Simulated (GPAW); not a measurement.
# C: what the settings do to the optical spectrum

Settings are changed, step by step, from a base run on C.

Program: GPAW 26.7.0. Level of theory: DFT, LDA, plane-wave PAW (GPAW data sets), scalar-relativistic, RPA, optical limit. Results are calculated unless marked as measured.

### Step 1. The structure

Symmetry: Fd-3m, No. 227, cubic system. The conventional cell has a = 3.567 Å, b = 3.567 Å, c = 3.567 Å, α = 90.00°, β = 90.00°, γ = 90.00°. Nearest to C lie 4 C at 1.54 Å.

### Step 2. Ground state

First the ground state: is it a metal or has it a gap?

This step: DFT, LDA, plane-wave PAW (GPAW data sets), scalar-relativistic, ground state (GPAW 26.7.0).

Contents of gs.py:

```python
from ase import Atoms
from ase.dft.bandgap import bandgap
from gpaw import GPAW, PW, FermiDirac

atoms = Atoms(['C', 'C'],
              cell=[[0.000000000000, 1.783370000000, 1.783370000000],
                    [1.783370000000, 0.000000000000, 1.783370000000],
                    [1.783370000000, 1.783370000000, 0.000000000000]],
              scaled_positions=[[0.750000000000, 0.750000000000, 0.750000000000],
                                [0.500000000000, 0.500000000000, 0.500000000000]],
              pbc=[True, True, True])
atoms.calc = GPAW(mode=PW(500), xc='LDA', kpts={'size': (11, 11, 11), 'gamma': True},
                  occupations=FermiDirac(0.05), maxiter=150, txt='gs.txt')
print('energy (eV)', atoms.get_potential_energy())
print('Fermi level (eV)', atoms.calc.get_fermi_level())
print('valence electrons', atoms.calc.get_number_of_electrons())
print('gap (eV)', bandgap(atoms.calc, output=None)[0])
print('direct gap (eV)', bandgap(atoms.calc, direct=True, output=None)[0])
atoms.calc.write('gs.gpw')
```

The run is started by

```sh
> OMP_NUM_THREADS=1 python gs.py
```

Numbers of over 12 decimals in the logs are rounded to 6 here.

Log:

```text
__  _  _
 | _ |_)|_||  |
 |__||  | ||/\| - 26.7.0

Versions:
  Python: 3.12.14
  ASE:    3.29.0
  Numpy:  2.5.5
  Scipy:  1.18.1
  Libxc:  7.0.0

Input parameters:
  mode=PW(ecut=500.0),
  kpts=MonkhorstPack(size=(11, 11, 11), gamma=True),
  maxiter=150,
  occupations=Occupations(name='fermi-dirac', width=0.05, fixmagmom=False),
  xc=XC(name='LDA')

Diagonalizing LCAO Hamiltonian
Converting LCAO to pw mode

          C
[...]
|          6 |        17.356 |     0.000 |
|          7 |        25.356 |     0.000 |

Gap: 4.095 eV
Transition (v -> c):
  (s=0, k=0, n=3, [0.00, 0.00, 0.00]) -> (s=0, k=20, n=4, [0.36, 0.36, 0.00])
Direct/indirect transitions are different
Direct gap: 5.545 eV
Transition at: (s=0, k=0, n=3, [0.00, 0.00, 0.00])

--- standard output ---
energy (eV) -20.248234
Fermi level (eV) 13.579134
valence electrons 8.0
gap (eV) 4.095311
direct gap (eV) 5.545390
[key lines of the parts left out:]
Converged in 7 steps
Free energy:     -20.248234
dipole moment: (2.145958, 2.145958, 2.145958)  # |e|*Ang
```

Elapsed: 4.3 s, on 1 thread of Arm Neoverse V2, shared host; peak memory 0.12 GiB.

This step gave:

* energy: -20.25 eV
* Fermi energy: 13.58 eV
* gap on the k-mesh: 4.095 eV
* direct gap on the mesh: 5.545 eV
* electrons: 8

There is a gap, 4.10 eV on this mesh (points off the mesh can give less), so no carriers' term is needed.

### Step 3. Bands for the response

The response needs many more empty bands than the density does.

This step: DFT, LDA, plane-wave PAW (GPAW data sets), scalar-relativistic, bands at fixed density (GPAW 26.7.0).

Contents of nscf.py:

```python
from ase.dft.bandgap import bandgap
from gpaw import GPAW, FermiDirac

calc = GPAW('gs.gpw').fixed_density(kpts={'size': (18, 18, 18), 'gamma': True}, nbands=19, convergence={'bands': 13},
                                    occupations=FermiDirac(0.001), txt='nscf.txt')
print('gap (eV)', bandgap(calc, output=None)[0])
print('direct gap (eV)', bandgap(calc, direct=True, output=None)[0])
print('top band over the Fermi level (eV)', min(calc.get_eigenvalues(kpt=k)[12] for k in range(len(calc.get_ibz_k_points()))) - calc.get_fermi_level())
calc.write('full.gpw', mode='all')
```

The run is started by

```sh
> OMP_NUM_THREADS=1 python nscf.py
```

Log:

```text
Diagonalizing LCAO Hamiltonian
Converting LCAO to pw mode
convergence criteria:
- Maximum integral of absolute [eigenst]ate change: 4e-08 eV^2 / valence electron
maximum number of iterations: 150

SCF iterations
|iter     |      energy | eigst |  dens |
|iter:   1||             | +2.80 |       |
|iter:   2||             | +1.05 |       |
|iter:   3||             | -1.29 |       |
|iter:   4||             | -2.98 |       |
|iter:   5||             | -5.00 |       |
|iter:   6||             | -6.51 |       |
|iter:   7||             | -7.97c|       |
SCF steps: 7
  __  _  _
 | _ |_)|_||  |
 |__||  | ||/\| - 26.7.0

Versions:
  Python: 3.12.14
  ASE:    3.29.0
  Numpy:  2.5.5
  Scipy:  1.18.1
  Libxc:  7.0.0

Input parameters:
  mode=PW(ecut=500.0),
  convergence={'bands': 13},
  gpts=array([14, 14, 14]),
  kpts=MonkhorstPack(size=(18, 18, 18), gamma=True),
  maxiter=150,
  nbands=19,
  occupations=Occupations(name='fermi-dirac', width=0.001, fixmagmom=False),
  parallel={},
  xc=XC(name='LDA')

--- standard output ---
gap (eV) 4.112374
direct gap (eV) 5.545390
top band over the Fermi level (eV) 25.542984
```

Elapsed: 15 s, on 1 thread; peak memory 0.15 GiB.

Numbers from this step:

* gap on the k-mesh: 4.112 eV

### Step 4. Dielectric function, RPA

Local fields let the induced charge screen the field inside the cell, which as a rule lowers ε, most along directions where the density is uneven.

This step: DFT, LDA, plane-wave PAW (GPAW data sets), scalar-relativistic, RPA, optical limit (GPAW 26.7.0).

Contents of df.py:

```python
from gpaw.response.df import DielectricFunction

df = DielectricFunction('full.gpw', frequencies={'type': 'nonlinear', 'domega0': 0.03, 'omega2': 8},
                        ecut=80,
                        eta=0.1,
                        nbands=13,
                        txt='df.txt')
for direction in ['x']:
    df.get_dielectric_function(xc='RPA', direction=direction, filename=f'df_{direction}.csv')
```

The run is started by

```sh
> OMP_NUM_THREADS=1 python df.py
```

Log:

```text
Using integrator: PointIntegrator
NonLinearFrequencyDescriptor(from 0.000 to 64.819 eV, 497 points)
Nonperiodic BCs:  [False False False]
Using integrator: PointIntegrator
NonLinearFrequencyDescriptor(from 0.000 to 64.819 eV, 497 points)
Nonperiodic BCs:  [False False False]

Calculating chi0 body with:
    Ground state adapter containing:
    Number of spins: 1
    Number of kpoints: 5832
    Number of irreducible kpoints: 195
    Number of completely occupied states: 4
    Number of partially occupied states: 4

    Linear response parametrization:
    q_c: [0.0, 0.0, 0.0]
[...]
Calculating chi0 optical extensions with:
    Ground state adapter containing:
    Number of spins: 1
    Number of kpoints: 5832
    Number of irreducible kpoints: 195
    Number of completely occupied states: 4
    Number of partially occupied states: 4

    Linear response parametrization:
    Number of frequency points: 497
    Planewave cutoff: 80.0
    Number of bands: 13
    Number of planewaves: 15
    Broadening (eta): 0.1
Integrating chi0 head and wings.

Symmetries of q_c:
    Direct symmetries (Uq -> q): 24
    Indirect symmetries (TUq -> q): 24
In total 48 allowed symmetries.

195 groups of equivalent kpoints. 96.656379% reduction.

Integral kind: spectral function wings
```

Elapsed: 2.9 s, on 1 thread; peak memory 0.16 GiB.

Read-outs, printed or worked out from the files:

```
electronic dielectric constant ε∞, mean over x, y and z (by symmetry where fewer were run) : 5.809
main peak of Im epsilon, first axis                                                        : 11.58 eV
```

The Im ε, E ∥ x has structure finer than the step of the table below, so its rows give means over 0.5 eV, whole bins alone (the curve runs from 0 to 25.0 eV). Peaks (eV: height): 10.95: 22.4, 11.56: 24.9, 13.17: 9.80.

Values under the direct gap are tails of Lorentzian lines. Table of Im ε, E ∥ x by photon energy; means over each step:

photon energy (eV), Im ε, E ∥ x and a bar:
```
      0.5        0.0 
      1.0        0.0 
      1.5        0.0 
      2.0        0.0 
      2.5        0.0 
      3.0        0.0 
      3.5        0.0 
      4.0        0.1 
      4.5        0.1 
      5.0        0.1 
      5.5        0.5 #
      6.0        1.8 ###
      6.5        2.7 ####
      7.0        2.8 ####
      7.5        3.4 #####
      8.0        3.8 #####
      8.5        4.3 ######
      9.0        5.0 #######
      9.5        5.9 #########
     10.0        7.6 ###########
     10.5       10.9 ################
     11.0       19.3 ############################
     11.5       20.7 ##############################
     12.0       10.2 ###############
     12.5        6.6 ##########
     13.0        8.6 ############
     13.5        7.7 ###########
     14.0        5.2 #######
     14.5        4.0 ######
     15.0        4.1 ######
     15.5        4.3 ######
     16.0        4.1 ######
     16.5        2.8 ####
     17.0        2.2 ###
     17.5        1.9 ###
     18.0        1.9 ###
     18.5        2.0 ###
     19.0        1.4 ##
     19.5        1.1 ##
     20.0        0.8 #
     20.5        1.0 #
     21.0        1.0 ##
     21.5        1.2 ##
     22.0        1.1 ##
     22.5        1.0 #
     23.0        1.0 #
     23.5        1.1 ##
     24.0        1.0 #
     24.5        0.9 #
```

### Step 5. Long-range kernel, α = 0.35 with scissors of 1 eV

The long-range kernel −α/q² adds an attraction of electron and hole with one typed parameter; it suits continuum excitons, not bound series.

This step: DFT, LDA, plane-wave PAW (GPAW data sets), scalar-relativistic, linear-response TDDFT with the long-range kernel, α = 0.35, optical limit (GPAW 26.7.0).

Changes to df.py since step 4:

```diff
@@ -6,4 +6,5 @@
                         nbands=13,
+                        eshift=1,
                         txt='df.txt')
 for direction in ['x']:
-    df.get_dielectric_function(xc='RPA', direction=direction, filename=f'df_{direction}.csv')
+    df.get_dielectric_function(xc='LR0.35', direction=direction, filename=f'df_{direction}.csv')
```

The run is started by

```sh
> OMP_NUM_THREADS=1 python df.py
```

Log:

```text
Using integrator: PointIntegrator
NonLinearFrequencyDescriptor(from 0.000 to 64.819 eV, 497 points)
Nonperiodic BCs:  [False False False]
Using integrator: PointIntegrator
NonLinearFrequencyDescriptor(from 0.000 to 64.819 eV, 497 points)
Nonperiodic BCs:  [False False False]

Calculating chi0 body with:
    Ground state adapter containing:
    Number of spins: 1
    Number of kpoints: 5832
    Number of irreducible kpoints: 195
    Number of completely occupied states: 4
    Number of partially occupied states: 4

    Linear response parametrization:
    q_c: [0.0, 0.0, 0.0]
[...]
Calculating chi0 optical extensions with:
    Ground state adapter containing:
    Number of spins: 1
    Number of kpoints: 5832
    Number of irreducible kpoints: 195
    Number of completely occupied states: 4
    Number of partially occupied states: 4

    Linear response parametrization:
    Number of frequency points: 497
    Planewave cutoff: 80.0
    Number of bands: 13
    Number of planewaves: 15
    Broadening (eta): 0.1
Integrating chi0 head and wings.

Symmetries of q_c:
    Direct symmetries (Uq -> q): 24
    Indirect symmetries (TUq -> q): 24
In total 48 allowed symmetries.

195 groups of equivalent kpoints. 96.656379% reduction.

Integral kind: spectral function wings
```

The job ended after 2.9 s (1 thread; peak memory 0.16 GiB).

Read-outs, printed or worked out from the files:

- electronic dielectric constant ε∞, mean over x, y and z (by symmetry where fewer were run): 6.036
- main peak of Im epsilon, first axis: 11.79 eV

The Im ε has structure finer than the step of the table below, so its rows give means over 1 eV, whole bins alone (the curve runs from 0 to 25.0 eV). Peaks (eV: height): base run 11.0: 22.4, 11.6: 24.9, 13.2: 9.80; long-range kernel, α = 0.35 with scissors of 1 eV 11.8: 26.3.

The runs together. The Im ε by photon energy; means over each step:

```csv
photon energy (eV),base run,"long-range kernel, α = 0.35 with scissors of 1 eV"
1,0.00906,0.00866
2,0.0197,0.0185
3,0.0345,0.0314
4,0.0611,0.0511
5,0.177,0.0894
6,1.63,0.272
7,2.96,2.65
8,3.81,4.67
9,5.06,6.01
10,7.58,8.29
11,17.7,13.5
12,12.4,20.4
13,7.87,7.67
14,5.48,6.35
15,4.03,4.11
16,3.93,3.34
17,2.26,3.17
18,1.94,1.86
19,1.45,1.66
20,0.894,1.24
21,1.06,0.796
22,1.06,0.972
23,1.03,0.976
24,0.981,0.950
```

ε∞ goes from 5.81 to 6.04 and the main peak goes from 11.6 to 11.8 eV, at about the same cost with the bands' step included (this step alone took 2.9 s, against 2.9 s). Kernel and scissors change together here, so their effects are mixed.

### Step 6. Bootstrap kernel with scissors of 0.5 eV

The bootstrap kernel takes its long-range strength from the dielectric function itself, with no typed parameter.

This step: DFT, LDA, plane-wave PAW (GPAW data sets), scalar-relativistic, linear-response TDDFT with the bootstrap kernel, optical limit (GPAW 26.7.0).

Contents of df.py:

```python
from gpaw.response.df import DielectricFunction

df = DielectricFunction('full.gpw', frequencies={'type': 'nonlinear', 'domega0': 0.03, 'omega2': 8},
                        ecut=80,
                        eta=0.1,
                        nbands=13,
                        eshift=0.5,
                        txt='df.txt')
for direction in ['x']:
    df.get_dielectric_function(xc='Bootstrap', direction=direction, filename=f'df_{direction}.csv')
```

The run is started by

```sh
> OMP_NUM_THREADS=1 python df.py
```

Log:

```text
Using integrator: PointIntegrator
NonLinearFrequencyDescriptor(from 0.000 to 64.819 eV, 497 points)
Nonperiodic BCs:  [False False False]
Using integrator: PointIntegrator
NonLinearFrequencyDescriptor(from 0.000 to 64.819 eV, 497 points)
Nonperiodic BCs:  [False False False]

Calculating chi0 body with:
    Ground state adapter containing:
    Number of spins: 1
    Number of kpoints: 5832
    Number of irreducible kpoints: 195
    Number of completely occupied states: 4
    Number of partially occupied states: 4

    Linear response parametrization:
    q_c: [0.0, 0.0, 0.0]
[...]
Calculating chi0 optical extensions with:
    Ground state adapter containing:
    Number of spins: 1
    Number of kpoints: 5832
    Number of irreducible kpoints: 195
    Number of completely occupied states: 4
    Number of partially occupied states: 4

    Linear response parametrization:
    Number of frequency points: 497
    Planewave cutoff: 80.0
    Number of bands: 13
    Number of planewaves: 15
    Broadening (eta): 0.1
Integrating chi0 head and wings.

Symmetries of q_c:
    Direct symmetries (Uq -> q): 24
    Indirect symmetries (TUq -> q): 24
In total 48 allowed symmetries.

195 groups of equivalent kpoints. 96.656379% reduction.

Integral kind: spectral function wings
```

It took 2.9 s on 1 thread; peak memory 0.16 GiB.

Read-outs, printed or worked out from the files:

```
electronic dielectric constant ε∞, mean over x, y and z (by symmetry where fewer were run) : 6.430
main peak of Im epsilon, first axis                                                        : 11.23 eV
```

The Im ε has structure finer than the step of the table below, so its rows give means over 0.5 eV, whole bins alone (the curve runs from 0 to 25.0 eV). Peaks (eV: height): base run 10.95: 22.4, 11.56: 24.9, 13.17: 9.80; bootstrap kernel with scissors of 0.5 eV 11.25: 26.3.

The runs together. Im ε against photon energy; means over each step:

```csv
photon energy (eV),base run,bootstrap kernel with scissors of 0.5 eV
0.5,0.00442,0.00526
1.0,0.00901,0.0107
1.5,0.0140,0.0166
2.0,0.0196,0.0232
2.5,0.0261,0.0309
3.0,0.0342,0.0402
3.5,0.0448,0.0522
4.0,0.0600,0.0685
4.5,0.0850,0.0926
5.0,0.143,0.134
5.5,0.517,0.235
6.0,1.80,0.928
6.5,2.69,3.19
7.0,2.79,4.75
7.5,3.44,4.83
8.0,3.78,5.95
8.5,4.27,6.62
9.0,4.98,7.66
9.5,5.90,8.79
10.0,7.64,11.3
10.5,10.9,14.3
11.0,19.3,22.0
11.5,20.7,19.4
12.0,10.2,13.6
12.5,6.59,5.68
13.0,8.61,4.92
13.5,7.67,6.86
14.0,5.16,5.35
14.5,4.04,3.71
15.0,4.07,3.06
15.5,4.28,3.29
16.0,4.12,3.43
16.5,2.85,3.18
17.0,2.19,2.18
17.5,1.91,1.76
18.0,1.93,1.55
18.5,1.95,1.63
19.0,1.36,1.61
19.5,1.15,1.14
20.0,0.808,0.966
20.5,0.979,0.710
21.0,1.04,0.870
21.5,1.19,0.941
22.0,1.06,1.07
22.5,1.00,0.945
23.0,1.03,0.914
23.5,1.07,0.940
24.0,0.951,0.974
24.5,0.863,0.867
```

ε∞ goes from 5.81 to 6.43 and the main peak goes from 11.6 to 11.2 eV, at about the same cost with the bands' step included (this step alone took 2.9 s, against 2.9 s). Kernel and scissors change together here, so their effects are mixed.

### Step 7. A changed input

In this try the input is made faulty on purpose, to show what that does.

This step: DFT, LDA, plane-wave PAW (GPAW data sets), scalar-relativistic, RPA, optical limit (GPAW 26.7.0).

Contents of df.py:

```python
from gpaw.response.df import DielectricFunction

df = DielectricFunction('full.gpw', frequencies={'type': 'nonlinear', 'domega0': 0.03, 'omega2': 8},
                        ecut=80,
                        eta=0.1,
                        nbands=13,
                        txt='df.txt')
for direction in ['w']:
    df.get_dielectric_function(xc='RPA', direction=direction, filename=f'df_{direction}.csv')
```

The run is started by

```sh
> OMP_NUM_THREADS=1 python df.py
```

Log:

```text
Using integrator: PointIntegrator
NonLinearFrequencyDescriptor(from 0.000 to 64.819 eV, 497 points)
Nonperiodic BCs:  [False False False]
Using integrator: PointIntegrator
NonLinearFrequencyDescriptor(from 0.000 to 64.819 eV, 497 points)
Nonperiodic BCs:  [False False False]

Calculating chi0 body with:
    Ground state adapter containing:
    Number of spins: 1
    Number of kpoints: 5832
    Number of irreducible kpoints: 195
    Number of completely occupied states: 4
    Number of partially occupied states: 4

    Linear response parametrization:
    q_c: [0.0, 0.0, 0.0]
    Number of frequency points: 497
    Planewave cutoff: 80.0
    Number of bands: 13
    Number of planewaves: 15
    Broadening (eta): 0.1

Integrating chi0 body.

Symmetries of q_c:
    Direct symmetries (Uq -> q): 24
    Indirect symmetries (TUq -> q): 24
In total 48 allowed symmetries.

195 groups of equivalent kpoints. 96.656379% reduction.

Integral kind: spectral function

Calculating chi0 optical extensions with:
    Ground state adapter containing:
    Number of spins: 1
    Number of kpoints: 5832
    Number of irreducible kpoints: 195
    Number of completely occupied states: 4
    Number of partially occupied states: 4

    Linear response parametrization:
    Number of frequency points: 497
    Planewave cutoff: 80.0
    Number of bands: 13
    Number of planewaves: 15
    Broadening (eta): 0.1
Integrating chi0 head and wings.

Symmetries of q_c:
    Direct symmetries (Uq -> q): 24
    Indirect symmetries (TUq -> q): 24
In total 48 allowed symmetries.

195 groups of equivalent kpoints. 96.656379% reduction.

Integral kind: spectral function wings

--- standard output ---
[traceback left out]
KeyError: 'w'
```

The job ended after 3.1 s (1 thread; peak memory 0.16 GiB).

The run ended with an error.

The fault put into the input: a direction that is no axis.

The base run's input doesn't have this fault.

[end of part 1 of 2]

[Machine, clock and banner lines and Python warnings are left out of the logs.]

[Logs are printed without paths, hosts, clocks, repeated set-up lines and the standing remarks that a program may print on its own settings, such as how far it seeks lower states.]

[Hosts, paths, dates, database ids (printed as entryN), source tags and the programs' standing remarks are cut or masked in the printed files.]
